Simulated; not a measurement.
## TlSe (Pm-3m): following an unstable mode

Which phase does TlSe (Pm-3m) fall into along its unstable mode, and how much energy does it gain?

Method: DFT PBEsol, scalar-relativistic, plane waves, PAW; PAW set soft_1.

### Step 1. Starting point

It takes space group Pm-3m (No. 221, cubic). Conventional cell: a = 3.652 Å, b = 3.652 Å, c = 3.652 Å, α = 90.00°, β = 90.00°, γ = 90.00°. Tl has 8 Se at 3.16 Å nearest. Nearest to Se lie 8 Tl at 3.16 Å. Farther neighbours and most contacts between anions are not listed.

### Step 2. The dispersion

The cell comes from relaxations at this level that are not shown. Stability and thermal properties need the whole zone. Linear response on a 4×4×4 q mesh gives force constants as far as a supercell of that size would.

The input, input.yaml:

```yaml
crystal:
  lattice:
    - [3.6518677249, 0.0, 0.0]
    - [0.0, 3.6518677249, 0.0]
    - [0.0, 0.0, 3.6518677249]
  atoms:
    - { symbol: Tl, position: [0.5, 0.5, 0.5] }
    - { symbol: Se, position: [0.0, 0.0, 0.0] }
kpoints:
  mp_grid: { grid: [12, 12, 12] }
hamiltonian:
  xc: pbesol
  pseudopotentials: { kind: paw, paw: { folder: soft_1 }, xc_functional: pbe }
scf:
  occupations: { method: methfessel_paxton, width: 0.2 }
output:
  eigenvalues: true
phonons:
  method: dfpt
  qmesh: [4, 4, 4]
  temperatures: { t_max: 1000, t_step: 50 }
  qpath:
    path:
      - [[0.0, 0.0, 0.0], [0.0, 0.5, 0.0], [0.5, 0.5, 0.0], [0.0, 0.0, 0.0], [0.5, 0.5, 0.5], [0.0, 0.5, 0.0]]
      - [[0.5, 0.5, 0.5], [0.5, 0.5, 0.0]]
    npoints: 10
```

Run with:

```
dft run input.yaml --threads 4 --pin off --max-ram 10240MiB --backend cpu --events-out ev --progress --plain --runs-dir out
```

Numbers of over 12 decimals in the logs are rounded to 6 here.

Output:

```text
Engine: dft, aarch64-unknown-linux-gnu
Pseudopotentials: kind: paw
Pseudopotential: Tl, paw, valence charge 13, recommended cutoff 420 eV (normal), soft_1/Tl.paw
Pseudopotential: Se, paw, valence charge 16, recommended cutoff 420 eV (normal), soft_1/Se.paw
Functional definition: PBEsol
  exchange = pbesol_x
  correlation = pbesol_c
Crystal: 2 atoms, lattice volume = 48.702 Å³
Basis set: ecut = 420 eV, 949 PW (Γ), exchange–correlation on 50×50×50 points (8 copies of the dense FFT grid, shifted against one another)
Bands: 19, of which v1, the nominal top of the filled ones, is band 15 counted from 1 (14 counted from 0)
Symmetry: 48 space group operations
k-points: 84 of 1728
Non-local potential: Tl, projectors of the file, l = 0: 2, l = 1: 2, l = 2: 2, l = 3: 1
Non-local potential: Se, projectors of the file, l = 0: 2, l = 1: 2, l = 2: 3, l = 3: 1
PAW form: soft (Blöchl's): semilocal exchange-correlation on the pseudo side does not see the compensation charge
PAW frozen core: Tl, regenerated for the run's functional, and the local potential with it (the file was generated under x = pbe(κ = 0.804, μ = 0.219515), c = pbe(β = 0.066725))
PAW frozen core: Se, regenerated for the run's functional, and the local potential with it (the file was generated under x = pbe(κ = 0.804, μ = 0.219515), c = pbe(β = 0.066725))
PAW one-centre angular grid: Tl, 590 points (default); XC on 64 Gauss nodes
PAW one-centre angular grid: Se, 590 points (default); XC on 64 Gauss nodes
Initial density: superposition of atomic densities (chi_scale 0.1, normalization cell, long waves kept (reshape's long-wave potential 0.00 eV rms))
Initial wavefunctions: pseudopotential atomic-orbital guess
Functional: x = pbesol(κ = 0.804, μ = 0.123457), c = pbesol(β = 0.046)
SCF iter   1: F=—  HF=-16722.746998 eV  |F-HF|=—  |Δ(HF+E_count)|=         —  Δρ=4.46e-2  dr2=1.88e0  ethr=3.10e-3  ⟨swp⟩=5.6  Hψ=7325  notcnv=0
preconditioner: auto → Kerker (q_TF=auto, 2.502 Å⁻¹)  [metal: Δε(μ)=0.066 eV  Ē_g=13.943 eV  σ=0.200 eV  W_gap=0.27  n_scr=18 (ndim 8)  ℏωp=23.2 eV  f_vac=0.000  D(μ)=1.60/eV (n_scr^D=18)]
SCF iter   2: F=—  HF=-16722.253380 eV  |F-HF|=—  |Δ(HF+E_count)|=   4.94e-1  S|Δr|=    0.00e0  Δρ=2.24e-2  dr2=4.50e-1  ethr=3.10e-3  ⟨swp⟩=2.9  Hψ=3514  notcnv=0  defer=2
SCF iter   3: F=—  HF=-16722.077069 eV  |F-HF|=—  |Δ(HF+E_count)|=   1.76e-1  S|Δr|=    0.00e0  Δρ=5.35e-3  dr2=1.56e-2  ethr=1.55e-3  ⟨swp⟩=3.0  Hψ=3183  notcnv=0  defer=2
SCF iter   4: F=—  HF=-16722.069787 eV  |F-HF|=—  |Δ(HF+E_count)|=   7.28e-3  S|Δr|=    0.00e0  Δρ=1.63e-3  dr2=7.41e-4  ethr=5.37e-5  ⟨swp⟩=2.0  Hψ=3801  notcnv=0  defer=1
SCF iter   5: F=—  HF=-16722.069865 eV  |F-HF|=—  |Δ(HF+E_count)|=   7.76e-5  S|Δr|=    0.00e0  Δρ=3.84e-4  dr2=9.01e-5  ethr=2.55e-6  ⟨swp⟩=2.0  Hψ=2117  notcnv=0  defer=1
SCF iter   6: F=—  HF=-16722.069848 eV  |F-HF|=—  |Δ(HF+E_count)|=   1.63e-5  S|Δr|=    0.00e0  Δρ=1.31e-4  dr2=1.06e-5  ethr=3.11e-7  ⟨swp⟩=2.0  Hψ=2015  notcnv=0  defer=1
SCF iter   7: F=—  HF=-16722.069844 eV  |F-HF|=—  |Δ(HF+E_count)|=   4.72e-6  S|Δr|=    0.00e0  Δρ=1.38e-5  dr2=6.06e-8  ethr=3.64e-8  ⟨swp⟩=2.0  Hψ=2402  notcnv=0  defer=1
SCF iter   8: F=—  HF=-16722.069852 eV  |F-HF|=—  |Δ(HF+E_count)|=   8.67e-6  S|Δr|=    0.00e0  Δρ=2.68e-6  dr2=3.51e-9  ethr=2.09e-10  ⟨swp⟩=2.0  Hψ=2738  notcnv=0  defer=1
SCF iter   9: F=—  HF=-16722.069852 eV  |F-HF|=—  |Δ(HF+E_count)|=  2.73e-10  S|Δr|=    0.00e0  Δρ=6.76e-7  dr2=3.66e-10  ethr=1.21e-11  ⟨swp⟩=2.0  Hψ=2822  notcnv=0  defer=1
SCF iter  10: F=—  HF=-16722.069852 eV  |F-HF|=—  |Δ(HF+E_count)|=  1.49e-10  S|Δr|=    0.00e0  Δρ=1.57e-7  dr2=1.30e-11  ethr=1.26e-12  ⟨swp⟩=2.0  Hψ=2821  notcnv=0  defer=1
SCF iter  11: F=-16722.069852 eV  HF=-16722.069852 eV  |F-HF|=0.00e0  |Δ(HF+E_count)|=  3.64e-12  S|Δr|=    0.00e0  Δρ=2.87e-8  dr2=4.36e-13  ethr=1.00e-12  ⟨swp⟩=5.1  Hψ=6188  notcnv=0
SCF 1 converged in 11 iterations: F = -16722.069852 eV  dr2 = 4.36e-13
  greatest PAW one-centre occupation: 1.000 electrons in one spin orbital (limit 2), on the Se atom at site 1 (counted from 0), in its partial waves of l = 2
phonons: the bands overlap, so this run is a metal and interpolates without the dipole-dipole term. If the crystal is really an insulator or semiconductor, its LO-TO splitting is missing
NSCF: frozen V_eff on 84 k-points
WARN: eigensolver did not converge in 2 slots of this pass, the one above among them; of largest residual over every band (k=81): 1 band(s) unlocked (lowest unlocked band 18, counted from 0; max residual 2.28e-5 eV among the unlocked bands, 2.28e-5 eV over every band); of lowest unlocked band (k=80): band 18
NSCF: frozen V_eff on 196 k-points
DFPT response loops at q = (0, 0, 0) (fractional): preconditioner auto → Kerker (q_TF=auto, 2.502 Å⁻¹) (partly filled bands, converged f_vac=0.000); β = 1.00, the filter's whole step (`scf.mixing.beta` (0.50) is not read by the response loops under this deck's `scf.mixing.preconditioner`; to damp them name `kerker` or `kerker_dos`, under which they read `scf.mixing.beta`, and type it under 1.00, their step now; both keys bind the ground state too); Broyden in place of MSR1
NSCF: frozen V_eff on 1176 k-points
DFPT response loops at q = (0, 0, 0.25) (fractional): mixed as the last ones told, above
NSCF: frozen V_eff on 686 k-points
DFPT response loops at q = (0, 0, -0.5) (fractional): mixed as the last ones told, above
NSCF: frozen V_eff on 2016 k-points
DFPT response loops at q = (0, 0.25, 0.25) (fractional): mixed as the last ones told, above
NSCF: frozen V_eff on 1176 k-points
DFPT response loops at q = (0, 0.25, -0.5) (fractional): mixed as the last ones told, above
NSCF: frozen V_eff on 686 k-points
DFPT response loops at q = (0, -0.5, -0.5) (fractional): mixed as the last ones told, above
NSCF: frozen V_eff on 1872 k-points
DFPT response loops at q = (0.25, 0.25, 0.25) (fractional): mixed as the last ones told, above
NSCF: frozen V_eff on 2016 k-points
DFPT response loops at q = (0.25, 0.25, -0.5) (fractional): mixed as the last ones told, above
NSCF: frozen V_eff on 1176 k-points
DFPT response loops at q = (0.25, -0.5, -0.5) (fractional): mixed as the last ones told, above
NSCF: frozen V_eff on 392 k-points
DFPT response loops at q = (-0.5, -0.5, -0.5) (fractional): mixed as the last ones told, above
SCF converged after 11 iterations
Stability not checked: this state was not tested for a lower state beside it, because cold or Methfessel-Paxton smearing, or corrected tetrahedra, fill the levels in a way that the test cannot read (fill_not_monotonic; see scf.lower_state_search)
Free energy (F): -16722.069852 eV
Harris-Foulkes:  -16722.069852 eV  (|F-HF|=0.00e0)
Internal energy: -16722.067171 eV  (E = F + TS)
E sigma→0 (E₀):  -16722.069182 eV
Entropy (-TS):   -0.002681 eV (-1.341 meV/atom)
Fermi energy:    9.787211 eV
--- Per-component energies (eV) ---
  E_band       = -339.169215
  E_kinetic    = 377.121152
  E_local      = -3236.627784  (includes V_loc(G=0)·N_el)
  E_nonlocal   = -34.456066
  E_hartree    = 1599.985027
  E_xc         = -268.355551
  E_vxc        = -212.959708  (∫ρ·V_xc dr)
  E_paw        = -12125.671495  (= ΣΔE_a)
  E_vpaw       = -432.216462  (= ΣTr[D̂ρ^β])
  E_aug_tail   = -0.000398  (compensation charges beyond the density's cutoff)
  E_ewald      = -3035.108841
  E_core_change = 1.046784  (= ΣΔE_core)
  E_smearing   = -0.002681  (= −TS)
  E_closure    = 0.000000  (closes the sum)
  Σ components = -16722.069852   (vs F -16722.069852, Δ=0.00e0)
--- Band table (eV; the first three rows and the last of 84) ---
  k-point 0: bands = [... 11 lower, 5.3015, 8.5938, 8.5938, 8.5938, 15.9018, 15.9018, 18.6285, 18.6285]
  k-point 1: bands = [... 11 lower, 5.0817, 8.6604, 8.6604, 8.6870, 15.9366, 16.0520, 18.3014, 18.3709]
  k-point 2: bands = [... 11 lower, 4.5291, 8.8507, 8.8507, 8.9387, 15.8401, 16.0382, 17.7053, 17.7053]
  k-point 83: bands = [... 11 lower, 7.0179, 7.7337, 7.7337, 7.7337, 10.5592, 10.5592, 10.5592, 25.5504]
--- Phonons (Γ-DFPT): 2 representative perturbations + reference (Σ response iterations 6) ---
  ASR residual: 1.847e-5 → 0.000e0 eV/Å²; symmetrization residual: 1.330e-5 eV/Å²
  ASR residual per site (eV/Å²): 6.21e-6 1.85e-5
  Γ frequencies (cm⁻¹): 0.00 0.00 0.00 48.01 48.01 48.01
--- Phonons (arbitrary-q DFPT): 10 irreducible q on the 4×4×4 mesh ---
  q = [0.0000, 0.0000, 0.0000] (star 1, of the zone-centre solve; hermiticity 5.51e-5, symmetrization 3.76e-11): -0.00 -0.00 0.00 48.01 48.01 48.01
  q = [0.0000, 0.0000, 0.2500] (star 6, 4 solved perturbations in 1848 linear systems a pass and spin channel, the states on 588 of 1728 k-point pairs; hermiticity 1.26e-5, symmetrization 7.02e-12): -26.41 -26.41 27.41 27.41 54.16 76.42
  q = [0.0000, 0.0000, -0.5000] (star 3, 4 solved perturbations in 1078 linear systems a pass and spin channel, the states on 343 of 1728 k-point pairs; hermiticity 2.05e-13, symmetrization 1.49e-11): -7.85 -7.85 30.63 30.63 75.53 81.51
  q = [0.0000, 0.2500, 0.2500] (star 12, 4 solved perturbations in 3108 linear systems a pass and spin channel, the states on 1008 of 1728 k-point pairs; hermiticity 1.03e-5, symmetrization 5.47e-13): -63.68 25.52 38.02 55.57 67.34 87.99
  q = [0.0000, 0.2500, -0.5000] (star 12, 6 solved perturbations on 588 of 1728 k-point pairs; hermiticity 6.18e-6, symmetrization 1.36e-13): -69.17 26.35 40.51 60.48 82.86 94.36
  q = [0.0000, -0.5000, -0.5000] (star 3, 4 solved perturbations in 1078 linear systems a pass and spin channel, the states on 343 of 1728 k-point pairs; hermiticity 5.64e-6, symmetrization 2.55e-13): -94.77 18.78 51.77 51.77 114.23 114.23
  q = [0.2500, 0.2500, 0.2500] (star 8, 2 solved perturbations on 936 of 1728 k-point pairs; hermiticity 7.71e-6, symmetrization 4.74e-12): 43.95 43.95 44.73 61.25 80.24 80.24
  q = [0.2500, 0.2500, -0.5000] (star 12, 4 solved perturbations in 3108 linear systems a pass and spin channel, the states on 1008 of 1728 k-point pairs; hermiticity 1.06e-5, symmetrization 5.69e-12): 39.91 50.84 55.35 67.12 73.23 96.21
  q = [0.2500, -0.5000, -0.5000] (star 6, 4 solved perturbations in 1848 linear systems a pass and spin channel, the states on 588 of 1728 k-point pairs; hermiticity 8.10e-6, symmetrization 2.56e-12): 48.93 56.23 56.23 62.65 101.82 101.82
  q = [-0.5000, -0.5000, -0.5000] (star 1, 2 solved perturbations on 196 of 1728 k-point pairs; hermiticity 8.71e-13, symmetrization 6.44e-11): 62.70 62.70 62.70 87.05 87.05 87.05
  sum rule: each row above includes the acoustic sum rule's correction from the zone centre's row sums; it moved no ω² by more than (0.25 cm⁻¹)²
  mesh force constants: q→R imaginary residual 2.57e-18; ASR residual 1.847e-5 → 0.000e0 eV/Å²; symmetrization residual 1.554e-15 eV/Å²
  interpolated dispersion: 62 rows × 6 modes
  density of states and harmonic sums: on the 20×20×20 q-mesh, interpolated from the force constants of a 4×4×4 supercell (no non-analytic term)
  largest difference from the sums on the solved wave vectors: F 2.29e-2 eV, S 2.40e-5 and C_V 3.97e-6 eV/K
  zero-point energy: 0.019274 eV/cell   skipped modes (ω ≤ 0): 214, of them read as no rigid motion or as one in doubt: 211 (7.369e-1 modes/cell left out, lowest -94.77 cm⁻¹)   left out of the sums: 1.23e-1 of the cell's modes: C_V's classical limit lies that fraction below 3 k_B per atom; for a crystal, a wire or a layer, F and S can be off by more, and a phonons.interpolated_qmesh denser along its periods is the remedy for the sampling
```

The job ended after 7.8 min (4 threads of Arm Neoverse V1, shared host; peak memory 2.2 GiB; 31 min of CPU time).

The column dr2 measures how far the density is from self-consistency, as an energy; F and HF (Harris–Foulkes) agree once it is small.

Numbers from this step:

```
volume per atom                                         : 24.35 Å³
gap on the k-mesh                                       : 0 eV
sum-rule residual before enforcement                    : 1.85e-5 eV/Å²
lowest frequency on the path                            : -94.77 cm⁻¹
point group                                             : m-3m
highest frequency on the path or at a solved wavevector : 114.2 cm⁻¹
highest optical mode at the zone centre (no LO-TO term) : 48.01 cm⁻¹
lowest optical zone-centre mode                         : 48.01 cm⁻¹
lowest mode on the q mesh (acoustic modes at Γ apart)   : -94.77 cm⁻¹
```

Frequencies (cm⁻¹) solved at each irreducible wavevector; negative means imaginary. Frequencies by wavevector, by row:

| q in reciprocal lattice units | star | mode 1 | mode 2 | mode 3 | mode 4 | mode 5 | mode 6 |
| --- | --- | --- | --- | --- | --- | --- | --- |
| 0 0 0 | 1 | 0 | 0 | 0 | 48 | 48 | 48 |
| 0 0 0.25 | 6 | -26.4 | -26.4 | 27.4 | 27.4 | 54.2 | 76.4 |
| 0 0 -0.5 | 3 | -7.8 | -7.8 | 30.6 | 30.6 | 75.5 | 81.5 |
| 0 0.25 0.25 | 12 | -63.7 | 25.5 | 38 | 55.6 | 67.3 | 88 |
| 0 0.25 -0.5 | 12 | -69.2 | 26.4 | 40.5 | 60.5 | 82.9 | 94.4 |
| 0 -0.5 -0.5 | 3 | -94.8 | 18.8 | 51.8 | 51.8 | 114.2 | 114.2 |
| 0.25 0.25 0.25 | 8 | 44 | 44 | 44.7 | 61.2 | 80.2 | 80.2 |
| 0.25 0.25 -0.5 | 12 | 39.9 | 50.8 | 55.4 | 67.1 | 73.2 | 96.2 |
| 0.25 -0.5 -0.5 | 6 | 48.9 | 56.2 | 56.2 | 62.6 | 101.8 | 101.8 |
| -0.5 -0.5 -0.5 | 1 | 62.7 | 62.7 | 62.7 | 87 | 87 | 87 |

Interpolated from a 4×4×4 q mesh. The phonon branches at the labelled points (cm⁻¹):

| point | branch 1 | branch 2 | branch 3 | branch 4 | branch 5 | branch 6 |
| --- | --- | --- | --- | --- | --- | --- |
| Γ | 0 | 0 | 0 | 48 | 48 | 48 |
| halfway | -26 | -26 | 27 | 27 | 54 | 76 |
| X | -8 | -8 | 31 | 31 | 76 | 82 |
| halfway | -69 | 26 | 40 | 60 | 83 | 94 |
| M | -95 | 19 | 52 | 52 | 114 | 114 |
| halfway | -64 | 26 | 38 | 56 | 67 | 88 |
| Γ | 0 | 0 | 0 | 48 | 48 | 48 |
| halfway | 44 | 44 | 45 | 61 | 80 | 80 |
| R | 63 | 63 | 63 | 87 | 87 | 87 |
| halfway | 40 | 51 | 55 | 67 | 73 | 96 |
| X | -8 | -8 | 31 | 31 | 76 | 82 |
| jump to R | 63 | 63 | 63 | 87 | 87 | 87 |
| halfway | 49 | 56 | 56 | 63 | 102 | 102 |
| M | -95 | 19 | 52 | 52 | 114 | 114 |

The phonon branches as a text plot (rows in cm⁻¹):

```
    110 |             ****                                    ***
    101 |           **   **                        *        **
     92 |          **     ***            *****  *** ***    *
     84 |    ******          *          *  ** *** **   *****
     75 |   *  *****       ** *                    **  ***  *
     66 |  *  *              * *       * **   ***   ***   *  *
     58 | * **     ****  ****** *    ****  ***  ******     ****
     49 |*        *  ******   ********* ***       ****       * **
     40 | **       **      *** * * **  **           ***
     31 |  *********          * *    ***             *****    **
     23 | *         *************   *                 **        *
     14 |*       *               * * **
      5 |                        * *                    *
     -3 |*                       **
    -12 | **   **               *                      ***
    -21 |        *
    -29 |   ***
    -38 |                      *
    -47 |         *                                           *
    -56 |          *          *
    -64 |                    *
    -73 |                  **                                  *
    -82 |           **    *
    -90 |             ****                                      *
         Γ      X      M          Γ            R        X|R     M
```

Symmetry leaves 10 wavevectors to solve. The lowest mode among them, the acoustic zeros apart, lies at q = (0, -0.5, -0.5) and is imaginary, 94.8i cm⁻¹, so the energy falls along it.

### Step 3. The mode frozen in, largest atomic shift 0 Å

The mode followed lies at q = (0, 0.25, -0.5) with frequency 69.2i cm⁻¹, one of the unstable modes though not the softest. At small amplitude the distorted cell has space group no. 67 by a symmetry search on the positions. The undistorted cell that holds it gives the zero of energy on the same k mesh.

System of this step: TlSe. Symmetry: Pm-3m, No. 221, cubic system. The conventional cell has a = 3.652 Å, b = 3.652 Å, c = 3.652 Å, α = 90.00°, β = 90.00°, γ = 90.00°. Nearest to Tl lie 8 Se at 3.16 Å. Nearest to Se lie 8 Tl at 3.16 Å. Farther neighbours and most contacts between anions are not listed.

input.yaml, the sections that differ from step 2:

```yaml
crystal:
  lattice:
    - [-3.6518677249, 0.0, 0.0]
    - [0.0, 0.0, -7.3037354498]
    - [0.0, -7.3037354498, -3.6518677249]
  atoms:
    - { symbol: Tl, position: [0.5, 0.625, 0.25] }
    - { symbol: Tl, position: [0.5, 0.125, 0.25] }
    - { symbol: Tl, position: [0.5, 0.375, 0.75] }
    - { symbol: Tl, position: [0.5, 0.875, 0.75] }
    - { symbol: Se, position: [1.0, 0.25, 0.5] }
    - { symbol: Se, position: [1.0, 0.75, 0.5] }
    - { symbol: Se, position: [1.0, 0.0, 1.0] }
    - { symbol: Se, position: [1.0, 0.5, 1.0] }
kpoints:
  mp_grid: { grid: [10, 6, 6] }
output:
  forces: true
  stress: true
  eigenvalues: true
# hamiltonian, scf: as in step 2
# phonons: removed
```

Output:

```text
[...]
Crystal: 8 atoms, lattice volume = 194.807 Å³
Basis set: ecut = 420 eV, 3753 PW (Γ), exchange–correlation on 50×100×120 points (8 copies of the dense FFT grid, shifted against one another)
Bands: 70, of which v1, the nominal top of the filled ones, is band 58 counted from 1 (57 counted from 0)
Symmetry: 32 space group operations
[...]
k-points: 78 of 360
[...]
k-point 0: bands = [... 54 lower, 8.7997, 9.8209, 9.8251, 9.8722, 9.8722, 11.2063, 11.5102, 13.8481, ... 8 higher]
  k-point 1: bands = [... 54 lower, 9.7121, 9.7161, 9.8462, 9.8989, 9.9408, 10.5029, 12.3844, 13.0033, ... 8 higher]
  k-point 2: bands = [... 54 lower, 9.4421, 9.4459, 9.8276, 9.8346, 9.9189, 10.8430, 12.0974, 13.5418, ... 8 higher]
  k-point 77: bands = [... 54 lower, 8.4558, 8.6260, 8.7109, 8.7301, 8.8008, 9.7959, 12.1508, 12.6891, ... 8 higher]
[key lines of the parts left out:]
SCF converged after 8 iterations
Free energy (F): -66888.283168 eV
Fermi energy:    9.754871 eV
P = ⅓ Tr σ = 0.1117 GPa (1.117 kbar)
```

Wall time 19 s (4 threads); peak memory 1.1 GiB; 74 s of CPU time.

Numbers from this step:

| Item | Value |
| --- | --- |
| pressure | 0.1117 GPa |
| energy from the undistorted cell | 0 meV/atom |

The run ends at a pressure of 0.11 GPa.

### Step 4. The mode frozen in, largest atomic shift 0.45 Å

The atoms are moved along the unstable eigenvector, the largest shift by 0.45 Å, with the cell fixed.

Changes to input.yaml since step 3:

```diff
@@ -10,4 +10,4 @@
     - { symbol: Tl, position: [0.5, 0.875, 0.75] }
-    - { symbol: Se, position: [1.0, 0.25, 0.5] }
-    - { symbol: Se, position: [1.0, 0.75, 0.5] }
+    - { symbol: Se, position: [1.1232246165, 0.25, 0.5] }
+    - { symbol: Se, position: [0.8767753835, 0.75, 0.5] }
     - { symbol: Se, position: [1.0, 0.0, 1.0] }
```

Output:

```text
[...]
Crystal: 8 atoms, lattice volume = 194.807 Å³
Basis set: ecut = 420 eV, 3753 PW (Γ), exchange–correlation on 50×100×120 points (8 copies of the dense FFT grid, shifted against one another)
Bands: 70, of which v1, the nominal top of the filled ones, is band 58 counted from 1 (57 counted from 0)
Symmetry: 8 space group operations
[...]
k-points: 78 of 360
[...]
k-point 0: bands = [... 54 lower, 8.9188, 9.6020, 9.7104, 9.8143, 9.9338, 11.4106, 11.7171, 13.8086, ... 8 higher]
  k-point 1: bands = [... 54 lower, 9.5974, 9.6045, 9.7521, 9.9331, 10.0396, 10.8100, 12.5291, 12.9870, ... 8 higher]
  k-point 2: bands = [... 54 lower, 9.3522, 9.5173, 9.6267, 9.9316, 10.3663, 11.0167, 12.1102, 13.6332, ... 8 higher]
  k-point 77: bands = [... 54 lower, 8.1570, 8.3612, 8.8094, 8.9139, 9.2174, 9.7179, 12.1342, 12.4825, ... 8 higher]
[key lines of the parts left out:]
SCF converged after 10 iterations
Free energy (F): -66888.375893 eV
Fermi energy:    9.810849 eV
P = ⅓ Tr σ = 0.9025 GPa (9.025 kbar)
```

Wall time 23 s (4 threads); peak memory 1.1 GiB.

Numbers from this step:

```
pressure                         : 0.9025 GPa
energy from the undistorted cell : -11.97 meV/atom
```

The energy, extrapolated to zero smearing, is -11.97 meV/atom against the undistorted cell.

The run ends at a pressure of 0.90 GPa, with forces up to 0.33 eV/Å.

[end of part 1 of 3]

[Logs are printed without paths, hosts, clocks, repeated set-up lines and the standing remarks that a program may print on its own settings, such as how far it seeks lower states.]

[Hosts, paths, dates, database ids (printed as entryN), source tags and the programs' standing remarks are cut or masked in the printed files.]
